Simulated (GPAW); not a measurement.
# Optical spectrum of HgSe, level by level

Aim: to see which settings the spectrum of HgSe depends on, and what each costs.

Program: GPAW 26.7.0. Level of theory: DFT, PBE, plane-wave PAW (GPAW data sets), scalar-relativistic, RPA, optical limit. Results are calculated unless marked as measured.

Most raw output is cut from this account.

### Step 1. Starting point

It takes space group F-43m (No. 216, cubic). Conventional cell: a = 6.078 Å, b = 6.078 Å, c = 6.078 Å, α = 90.00°, β = 90.00°, γ = 90.00°. Nearest to Hg lie 4 Se at 2.63 Å. Nearest to Se lie 4 Hg at 2.63 Å. Farther neighbours and most contacts between anions are not listed.

Structure file:

```cif
data_structure
_symmetry_space_group_name_H-M 'P 1'
_symmetry_Int_Tables_number 1
_cell_length_a 4.2978
_cell_length_b 4.2978
_cell_length_c 4.2978
_cell_angle_alpha 60.000
_cell_angle_beta 60.000
_cell_angle_gamma 60.000
_cell_volume 56.13
loop_
_atom_site_label
_atom_site_type_symbol
_atom_site_fract_x
_atom_site_fract_y
_atom_site_fract_z
_atom_site_occupancy
Hg1 Hg 0.00000 0.00000 0.00000 1
Se2 Se 0.75000 0.75000 0.75000 1
```

### Step 2. Ground state

First the ground state: is it a metal or has it a gap?

This step: DFT, PBE, plane-wave PAW (GPAW data sets), scalar-relativistic, ground state (GPAW 26.7.0).

File gs.py:

```python
from ase import Atoms
from ase.dft.bandgap import bandgap
from gpaw import GPAW, PW, FermiDirac

atoms = Atoms(['Hg', 'Se'],
              cell=[[0.000000000000, 3.039000000000, 3.039000000000],
                    [3.039000000000, 0.000000000000, 3.039000000000],
                    [3.039000000000, 3.039000000000, 0.000000000000]],
              scaled_positions=[[0.000000000000, 0.000000000000, 0.000000000000],
                                [0.750000000000, 0.750000000000, 0.750000000000]],
              pbc=[True, True, True])
atoms.calc = GPAW(mode=PW(500), xc='PBE', kpts={'size': (6, 6, 6), 'gamma': True},
                  occupations=FermiDirac(0.05), maxiter=150, txt='gs.txt')
print('energy (eV)', atoms.get_potential_energy())
print('Fermi level (eV)', atoms.calc.get_fermi_level())
print('valence electrons', atoms.calc.get_number_of_electrons())
print('gap (eV)', bandgap(atoms.calc, output=None)[0])
print('direct gap (eV)', bandgap(atoms.calc, direct=True, output=None)[0])
atoms.calc.write('gs.gpw')
```

Started as:

```
$ OMP_NUM_THREADS=1 python gs.py
```

It took 7.7 s on 1 thread of Arm Neoverse V2, shared host; peak memory 0.14 GiB.

Read-outs, printed or worked out from the files:

```
energy       : -4.804 eV
Fermi energy : 4.510 eV
electrons    : 24
```

There are states at the Fermi level within the smearing, so the occupations stay smeared and the carriers get a Drude term.

### Step 3. Bands for the response

At the fixed density, many empty bands are solved on the mesh of the response, since the spectrum sums over them.

This step: DFT, PBE, plane-wave PAW (GPAW data sets), scalar-relativistic, bands at fixed density (GPAW 26.7.0).

File nscf.py:

```python
from ase.dft.bandgap import bandgap
from gpaw import GPAW, FermiDirac

calc = GPAW('gs.gpw').fixed_density(kpts={'size': (10, 10, 10), 'gamma': True}, nbands=47, convergence={'bands': 41},
                                    occupations=FermiDirac(0.05), txt='nscf.txt')
print('gap (eV)', bandgap(calc, output=None)[0])
print('direct gap (eV)', bandgap(calc, direct=True, output=None)[0])
print('top band over the Fermi level (eV)', min(calc.get_eigenvalues(kpt=k)[40] for k in range(len(calc.get_ibz_k_points()))) - calc.get_fermi_level())
calc.write('full.gpw', mode='all')
```

Started as:

```
$ OMP_NUM_THREADS=1 python nscf.py
```

Wall time 66 s (1 thread); peak memory 0.21 GiB.

### Step 4. Dielectric function, RPA

Transitions between filled and empty bands, summed over the zone, give the optical response, so mesh, band count and broadening shape it.

The induced potential is part of this response.

This step: DFT, PBE, plane-wave PAW (GPAW data sets), scalar-relativistic, RPA, optical limit (GPAW 26.7.0).

File df.py:

```python
from gpaw.response.df import DielectricFunction

df = DielectricFunction('full.gpw', frequencies={'type': 'nonlinear', 'domega0': 0.03, 'omega2': 8},
                        ecut=60,
                        eta=0.15,
                        nbands=41,
                        rate=0.1,
                        txt='df.txt')
for direction in ['x']:
    df.get_dielectric_function(xc='RPA', direction=direction, filename=f'df_{direction}.csv')
```

Started as:

```
$ OMP_NUM_THREADS=1 python df.py
```

The job ended after 13 s (1 thread; peak memory 0.31 GiB).

The Im ε, E ∥ x has structure finer than the step of the table below, so its rows give means over 0.5 eV, whole bins alone (the curve runs from 0.305 to 21.9 eV). Peaks (eV: height): 0.62: 9.53, 1.21: 6.39, 1.91: 10.1, 2.78: 8.41, 5.22: 7.74, 6.87: 5.82.

Sum at mesh points, not converged in k. The Im ε, E ∥ x by photon energy; means over each step:

photon energy (eV), Im ε, E ∥ x and a bar:
```
      1.0        5.1 ##################
      1.5        5.4 ###################
      2.0        8.1 ##############################
      2.5        7.4 ###########################
      3.0        6.7 ########################
      3.5        5.4 ###################
      4.0        4.7 #################
      4.5        4.8 #################
      5.0        6.6 ########################
      5.5        6.5 ########################
      6.0        4.8 #################
      6.5        4.3 ###############
      7.0        5.4 ###################
      7.5        4.4 ###############
      8.0        3.8 #############
      8.5        2.7 #########
      9.0        2.2 #######
      9.5        1.9 ######
     10.0        2.0 ######
     10.5        1.7 #####
     11.0        1.5 ####
     11.5        1.1 ###
     12.0        1.1 ###
     12.5        1.0 ##
     13.0        1.1 ###
     13.5        1.0 ##
     14.0        0.8 #
     14.5        0.7 #
     15.0        0.6 #
     15.5        0.5 
     16.0        0.6 #
     16.5        0.6 #
     17.0        0.5 
     17.5        0.4 
     18.0        0.6 #
     18.5        0.6 #
     19.0        0.6 #
     19.5        0.5 
     20.0        0.5 
     20.5        0.4 
     21.0        0.4 
     21.5        0.4
```

### Step 5. ALDA kernel

The adiabatic LDA kernel adds short-range exchange and correlation to the response; in crystals it binds no excitons.

This step: DFT, PBE, plane-wave PAW (GPAW data sets), scalar-relativistic, linear-response TDDFT with the ALDA kernel, optical limit (GPAW 26.7.0).

Edit df.py of step 4 so:

```diff
@@ -9,2 +9,2 @@
 for direction in ['x']:
-    df.get_dielectric_function(xc='RPA', direction=direction, filename=f'df_{direction}.csv')
+    df.get_dielectric_function(xc='ALDA', direction=direction, filename=f'df_{direction}.csv')
```

Started as:

```
$ OMP_NUM_THREADS=1 python df.py
```

Elapsed: 15 s, on 1 thread; peak memory 0.79 GiB.

The Im ε has structure finer than the step of the table below, so its rows give means over 0.5 eV, whole bins alone (the curve runs from 0.305 to 21.9 eV). Peaks (eV: height): base run 0.62: 9.53, 1.21: 6.39, 1.91: 10.1, 2.78: 8.41, 5.22: 7.74, 6.87: 5.82; ALDA kernel 0.62: 9.75, 1.21: 6.68, 1.91: 10.7, 2.78: 8.89, 5.22: 8.07, 6.87: 6.14.

The runs together. Im ε against photon energy; means over each step:

| photon energy (eV) | base run | ALDA kernel |
| --- | --- | --- |
| 1.0 | 5.12 | 5.31 |
| 1.5 | 5.39 | 5.69 |
| 2.0 | 8.13 | 8.61 |
| 2.5 | 7.36 | 7.90 |
| 3.0 | 6.67 | 7.00 |
| 3.5 | 5.38 | 5.64 |
| 4.0 | 4.74 | 4.98 |
| 4.5 | 4.83 | 5.20 |
| 5.0 | 6.59 | 6.87 |
| 5.5 | 6.51 | 6.56 |
| 6.0 | 4.78 | 4.79 |
| 6.5 | 4.33 | 4.63 |
| 7.0 | 5.42 | 5.64 |
| 7.5 | 4.39 | 4.52 |
| 8.0 | 3.84 | 3.85 |
| 8.5 | 2.65 | 2.69 |
| 9.0 | 2.17 | 2.25 |
| 9.5 | 1.93 | 2.08 |
| 10.0 | 2.03 | 2.08 |
| 10.5 | 1.70 | 1.66 |
| 11.0 | 1.47 | 1.46 |
| 11.5 | 1.13 | 1.14 |
| 12.0 | 1.12 | 1.11 |
| 12.5 | 1.000 | 1.03 |
| 13.0 | 1.07 | 1.11 |
| 13.5 | 0.966 | 0.968 |
| 14.0 | 0.780 | 0.769 |
| 14.5 | 0.693 | 0.680 |
| 15.0 | 0.589 | 0.582 |
| 15.5 | 0.544 | 0.556 |
| 16.0 | 0.583 | 0.614 |
| 16.5 | 0.607 | 0.623 |
| 17.0 | 0.465 | 0.465 |
| 17.5 | 0.428 | 0.439 |
| 18.0 | 0.562 | 0.579 |
| 18.5 | 0.610 | 0.620 |
| 19.0 | 0.593 | 0.593 |
| 19.5 | 0.505 | 0.515 |
| 20.0 | 0.461 | 0.475 |
| 20.5 | 0.447 | 0.454 |
| 21.0 | 0.433 | 0.435 |
| 21.5 | 0.433 | 0.428 |

### Step 6. Outcome

What this shows: The carriers' damping of 0.1 eV is typed, not computed; it shapes the response at the lowest energies. Spin-orbit coupling is left out although heavy atoms are present. In this version of GPAW the matrix elements of the optical limit are incomplete, which can lower ε − 1 by up to a tenth where first-row anions or d states rule, and shift it by more in d metals. GPAW's carrier term has the form −ωp²/(ω + i·rate)², which damps like twice the rate and fails at low energy, so the curves leave the lowest energies out. In the base run the sum runs over mesh points 0.18 Å⁻¹ apart with no interpolation, so peaks are partly noise of the mesh, and the Drude plasma energy, a sum over the Fermi surface, isn't converged.

[Machine, clock and banner lines and Python warnings are left out of the logs.]

[Logs are printed without paths, hosts, clocks, repeated set-up lines and the standing remarks that a program may print on its own settings, such as how far it seeks lower states.]

[Hosts, paths, dates, database ids (printed as entryN), source tags and the programs' standing remarks are cut or masked in the printed files.]
